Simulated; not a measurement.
# MgB2C2 (Pnnm):V_C-H, thermodynamic levels from a 80-atom cell

Aim: at which Fermi levels does V_C-H in MgB2C2 (Pnnm) change its charge? The model is a cell of 80 host atoms with 1 C taken out and 1 H put in.

Program: an electronic-structure code. Level of theory: place-levels on PBEsol runs: charge-transition levels and formation energies with image-charge correction and potential alignment at the atomic sites. Results are calculated unless marked as measured.

**1. Starting point**

The cell holds 80 atoms: 16 Mg, 32 B, 31 C and 1 H. Cell: a = 8.529 Å, b = 8.529 Å, c = 11.064 Å, α = 90.0°, β = 90.0°, γ = 65.6°. It derives from MgB2C2 (space group Pnnm). Nearest the centre at fractional (0.497, 0.283, 0.625): H80 at 0.13 Å, B45 at 1.57 Å, B71 at 1.59 Å, B52 at 1.59 Å, Mg63 at 2.32 Å, Mg44 at 2.32 Å, Mg42 at 2.40 Å, C76 at 2.72 Å.

Structure file:

```xyz
80
Lattice="4.6170 7.1710 0.0000 -4.6170 7.1710 0.0000 0.0000 0.0000 11.0636" Properties=species:S:1:pos:R:3 pbc="T T T"
Mg   -2.3085    3.5855    1.3829
Mg    2.3085    3.5855    1.3829
Mg    0.0000    0.0000    0.0000
Mg    0.0000    7.1710    0.0000
B    -0.5350    5.2320    1.3829
B    -0.5350   12.4030    1.3829
B     0.5350    1.9390    1.3829
B     0.5350    9.1100    1.3829
B    -1.7735    8.8175    0.0000
B     2.8435    8.8175    0.0000
B    -2.8435    5.5245    0.0000
B     1.7735    5.5245    0.0000
C    -0.9958    1.5835    1.3829
C    -0.9958    8.7545    1.3829
C     0.9958    5.5875    1.3829
C     0.9958   12.7585    1.3829
C    -1.3128    5.1690    0.0000
C     3.3043    5.1690    0.0000
C    -3.3043    9.1730    0.0000
C     1.3128    9.1730    0.0000
Mg   -2.3085    3.5855    4.1488
Mg    2.3085    3.5855    4.1488
Mg    0.0000    0.0000    2.7659
Mg    0.0000    7.1710    2.7659
B    -0.5350    5.2320    4.1488
B    -0.5350   12.4030    4.1488
B     0.5350    1.9390    4.1488
B     0.5350    9.1100    4.1488
B    -1.7735    8.8175    2.7659
B     2.8435    8.8175    2.7659
B    -2.8435    5.5245    2.7659
B     1.7735    5.5245    2.7659
C    -0.9958    1.5835    4.1488
C    -0.9958    8.7545    4.1488
C     0.9958    5.5875    4.1488
C     0.9958   12.7585    4.1488
C    -1.3128    5.1690    2.7659
C     3.3043    5.1690    2.7659
C    -3.3043    9.1730    2.7659
C     1.3128    9.1730    2.7659
Mg   -2.3085    3.5855    6.9147
Mg    2.3085    3.5855    6.9147
Mg    0.0000    0.0000    5.5318
Mg    0.0000    7.1710    5.5318
B    -0.5350    5.2320    6.9147
B    -0.5350   12.4030    6.9147
B     0.5350    1.9390    6.9147
B     0.5350    9.1100    6.9147
B    -1.7735    8.8175    5.5318
B     2.8435    8.8175    5.5318
B    -2.8435    5.5245    5.5318
B     1.7735    5.5245    5.5318
C    -0.9958    1.5835    6.9147
C    -0.9958    8.7545    6.9147
C     0.9958   12.7585    6.9147
C    -1.3128    5.1690    5.5318
C     3.3043    5.1690    5.5318
C    -3.3043    9.1730    5.5318
C     1.3128    9.1730    5.5318
Mg   -2.3085    3.5855    9.6806
Mg    2.3085    3.5855    9.6806
Mg    0.0000    0.0000    8.2977
Mg    0.0000    7.1710    8.2977
B    -0.5350    5.2320    9.6806
B    -0.5350   12.4030    9.6806
B     0.5350    1.9390    9.6806
B     0.5350    9.1100    9.6806
B    -1.7735    8.8175    8.2977
B     2.8435    8.8175    8.2977
B    -2.8435    5.5245    8.2977
B     1.7735    5.5245    8.2977
C    -0.9958    1.5835    9.6806
C    -0.9958    8.7545    9.6806
C     0.9958    5.5875    9.6806
C     0.9958   12.7585    9.6806
C    -1.3128    5.1690    8.2977
C     3.3043    5.1690    8.2977
C    -3.3043    9.1730    8.2977
C     1.3128    9.1730    8.2977
H     1.1176    5.6208    6.9147
```

Known beforehand: the electronic dielectric constant, (10.49, 6.47, 9.37), and the static one, (15.98, 10.31, 13.23), computed on the host (DFPT, PBEsol).

The cell's shortest repeat is 8.5 Å.

**2. Charge states**

Levels follow from differences of total energies between charge states, each relaxed by itself.

The atoms start from small random displacements, which break the site symmetry. Forces are taken at the zone centre alone. The cell holds 1 electron fewer than the neutral one, with a uniform background that keeps it neutral on the whole.

One state's input; the others differ in charge, spin, start and seed, and in occupations where the table says so.

File qp1.relax/input.yaml:

```yaml
crystal:
  lattice:
    - [4.61704896, 7.1710112, 0.0]
    - [-4.61704896, 7.1710112, 0.0]
    - [0.0, 0.0, 2.76589616]
  atoms:
    - { symbol: Mg, position: [0.0, 0.5, 0.5] }
    - { symbol: Mg, position: [0.5, 0.0, 0.5] }
    - { symbol: Mg, position: [0.0, 0.0, 0.0] }
    - { symbol: Mg, position: [0.5, 0.5, 0.0] }
    - { symbol: B, position: [0.30686491, 0.42274145, 0.5] }
    - { symbol: B, position: [0.80686491, 0.92274145, 0.5] }
    - { symbol: B, position: [0.19313509, 0.07725855, 0.5] }
    - { symbol: B, position: [0.69313509, 0.57725855, 0.5] }
    - { symbol: B, position: [0.42274145, 0.80686491, 0.0] }
    - { symbol: B, position: [0.92274145, 0.30686491, 0.0] }
    - { symbol: B, position: [0.07725855, 0.69313509, 0.0] }
    - { symbol: B, position: [0.57725855, 0.19313509, 0.0] }
    - { symbol: C, position: [0.00257364, 0.21824658, 0.5] }
    - { symbol: C, position: [0.50257364, 0.71824658, 0.5] }
    - { symbol: C, position: [0.49742636, 0.28175342, 0.5] }
    - { symbol: C, position: [0.99742636, 0.78175342, 0.5] }
    - { symbol: C, position: [0.21824658, 0.50257364, 0.0] }
    - { symbol: C, position: [0.71824658, 0.00257364, 0.0] }
    - { symbol: C, position: [0.28175342, 0.99742636, 0.0] }
    - { symbol: C, position: [0.78175342, 0.49742636, 0.0] }
  supercell: [1, 1, 4]
  defects:
    - { vacancy: 54 }
    - { interstitial: { symbol: H, position: [0.512938, 0.270882, 0.625] } }
total_charge: 1
basis:
  ecutwfc: 420
  xc_grid: 2
hamiltonian:
  xc: pbesol
kpoints:
  mp_grid: { grid: [1, 1, 1] }
scf:
  occupations: { method: fixed }
  max_iter: 80
output:
  forces: true
  charged_corrections:
    epsilon: [10.49, 6.47, 9.37]
    static_epsilon: [15.98, 10.31, 13.23]
    defect_position: [0.497092, 0.282568, 0.625]
relax:
  f_tol: 0.02
  max_steps: 80
  random_displacement: { seed: 5002 }
checkpoint:
  write: "../qp1.relax.run"
  compress: false
  write_wavefunctions: true
  write_every: 100000
```

Run with:

```bash
dft run input.yaml --threads 4 --pin off --max-ram 6594MiB --backend cpu --events-out ev --progress --plain --runs-dir out
```

The run of this state that the levels use, under PBEsol:

File qp1.point/input.yaml:

```yaml
crystal:
  checkpoint: "../qp1.relax.run"
  host: checkpoint
total_charge: 1
basis:
  ecutwfc: 420
  xc_grid: 2
hamiltonian:
  xc: pbesol
kpoints:
  mp_grid: { grid: [1, 1, 1] }
scf:
  occupations: { method: fixed }
  max_iter: 80
output:
  forces: true
  eigenvalues: true
  charged_corrections:
    epsilon: [10.49, 6.47, 9.37]
    static_epsilon: [15.98, 10.31, 13.23]
    defect_position: [0.497092, 0.282568, 0.625]
  eigenstates: { localisation: true }
  populations: true
  band_densities: [{ bands: [v1, v1] }, { bands: [c1, c1] }]
  write_density: true
  write_potential: true
  volumetric_format: npy
checkpoint:
  read: "../qp1.relax.run"
  write: "../qp1.point.run"
  compress: false
  write_wavefunctions: false
  write_every: 100000
```

Relaxations under PBEsol at the zone centre alone; times on 4 threads of Intel Xeon Platinum 8375C at 2.90GHz (Ice Lake), shared host:

```tsv
charge	moment (μB)	occupations	outcome	steps	largest displacement against the far atoms (Å)	time
0	1	fixed	converged	23	1.69	2.1 min
+1	0	fixed	converged	15	1.69	39 s
+1	2	fixed	converged	16	0.93	86 s
+2	1	fixed	converged	11	0.57	62 s
+3	0	fixed	converged	11	0.41	28 s
+3	2	fixed	converged	18	0.57	86 s
+4	1	fixed	converged	10	0.42	49 s
```

Single points under PBEsol at the zone centre alone; times on 4 threads of Intel Xeon Platinum 8375C at 2.90GHz (Ice Lake), shared host:

```tsv
charge	moment (μB)	occupations	outcome	time
0	1	fixed	converged	11 s
+1	0	fixed	converged	3.4 s
+1	2	fixed	converged	12 s
+2	1	fixed	converged	11 s
+3	0	fixed	converged	2.7 s
+3	2	fixed	converged	11 s
+4	1	fixed	converged	12 s
```

Distances (Å) from the ideal centre to the nearest atoms after relaxation with PBEsol:

```tsv
charge	moment (μB)	1.	2.	3.	4.	5.	6.
0	1	B 1.56	H 1.60	B 1.78	B 1.83	Mg 2.30	Mg 2.31
+1	0	B 1.58	H 1.59	B 1.79	B 1.80	Mg 2.32	Mg 2.32
+1	2	H 0.84	B 1.61	B 1.93	B 1.98	Mg 2.35	Mg 2.36
+2	1	H 0.57	B 1.72	B 1.78	B 1.97	Mg 2.34	Mg 2.37
+3	0	H 0.41	B 1.75	B 1.85	B 2.00	Mg 2.37	Mg 2.38
+3	2	H 0.57	B 1.72	B 1.77	B 1.97	Mg 2.33	Mg 2.36
+4	1	H 0.40	B 1.74	B 1.86	B 2.01	Mg 2.36	Mg 2.37
```

(Continued in part 2 of 3.)

[Logs are printed without paths, hosts, clocks, repeated set-up lines and the standing remarks that a program may print on its own settings, such as how far it seeks lower states.]

[Hosts, paths, dates, database ids (printed as entryN), source tags and the programs' standing remarks are cut or masked in the printed files.]

[Where a table of states has a column of steps, it counts the stored structures, which are thinned; the runs took as many ionic steps or more.]

[A defect's name tells the site on which it was built; relaxed atoms can leave that site.]

[For some hosts the program warned that the k-mesh of the response run may be too coarse for force constants and the static dielectric constant; such warnings are not shown here.]
